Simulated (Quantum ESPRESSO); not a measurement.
# Calculated records

```xyz
3
Lattice="-3.399 0.000 3.399 0.000 3.399 3.399 -3.399 3.399 0.000" Properties=species:S:1:pos:R:3 pbc="T T T" subject="SrCl2 (Fm-3m): how dense a q mesh" method="DFT LDA, scalar-relativistic, plane waves, GBRV ultrasoft pseudopotentials" program="Quantum ESPRESSO 7.5" settings_of_one_run="cutoff 40 Ry, 6×6×6 k-mesh, fixed occupations, response threshold 1.00e-18, field response on, 3×3×3 q-mesh" notes="These are harmonic frequencies at zero temperature: anharmonic shifts and linewidths and thermal expansion are left out." space_group_after_relaxation="Fm-3m" volume_per_atom="26.2 Å³" gap_on_the_k_mesh="5.10 eV" highest_optical_zone_centre_mode_no_lo_to_term="191.7 cm⁻¹" lowest_optical_zone_centre_mode="155.5 cm⁻¹" highest_mode_moved_by_the_lo_to_term="236.1 cm⁻¹" mean_high_frequency_dielectric_constant="3.13" largest_born_charge_in_size_third_of_the_trace="2.49 e" mean_static_dielectric_constant="7.22" q_mesh="3×3×3" lowest_mode_on_the_q_mesh_acoustic_ones_at_the_zone_centre_apart="60.0 cm⁻¹" zero_point_energy_per_atom="26.7 meV" heat_capacity_at_300_k="23.9 J/(mol atoms K)" vibrational_entropy_at_300_k="36.7 J/(mol atoms K)" imaginary_modes_on_the_q_mesh="none"
Sr    0.000    0.000    0.000
Cl   -5.099    5.099    5.099
Cl   -1.700    1.700    1.700
```

Wall times in the study that this comes from, which may hold more runs than are used here (LDA, SrCl2, 3 atoms, cutoff 40 Ry), on shared hosts:

| program | run | k-mesh | q-mesh | hardware | runs | wall time |
| --- | --- | --- | --- | --- | --- | --- |
| Quantum ESPRESSO's pw.x | SCF | 4×4×4 to 6×6×6 | – | 4 MPI ranks of Arm Neoverse V2 | 2 | 3.2 to 5.3 s each |
| Quantum ESPRESSO's pw.x | cell relaxation | 6×6×6 | – | 4 MPI ranks of Arm Neoverse V2 | 1 | 24 s |
| Quantum ESPRESSO's ph.x | phonons by linear response | 6×6×6 | 1×1×1 to 3×3×3 | 4 MPI ranks of Arm Neoverse V2 | 3 | 1.9 to 16 min each |
| Quantum ESPRESSO's q2r.x | real-space force constants | 6×6×6 | 1×1×1 to 3×3×3 | 1 thread of Arm Neoverse V2 | 3 | 0.45 to 0.48 s each |
| Quantum ESPRESSO's matdyn.x | phonon dispersion | 6×6×6 | 1×1×1 to 3×3×3 | 1 thread of Arm Neoverse V2 | 3 | 0.46 to 0.54 s each |
| Quantum ESPRESSO's matdyn.x | phonon density of states | 6×6×6 | 1×1×1 to 2×2×2 | 1 thread of Arm Neoverse V2 | 2 | 4.9 to 5.4 s each |
| Quantum ESPRESSO's dynmat.x | zone-centre modes, IR and Raman | 6×6×6 | – | 1 thread of Arm Neoverse V2 | 2 | 0.45 s each |

Each time is that of one step. Some steps read the files of earlier runs, which need not all be listed here.

[Host names and launcher messages were left out of these logs when they were recorded.]

[Logs are printed without paths, hosts, clocks, repeated set-up lines and the standing remarks that a program may print on its own settings, such as how far it seeks lower states.]

[Hosts, paths, dates, database ids (printed as entryN), source tags and the programs' standing remarks are cut or masked in the printed files.]
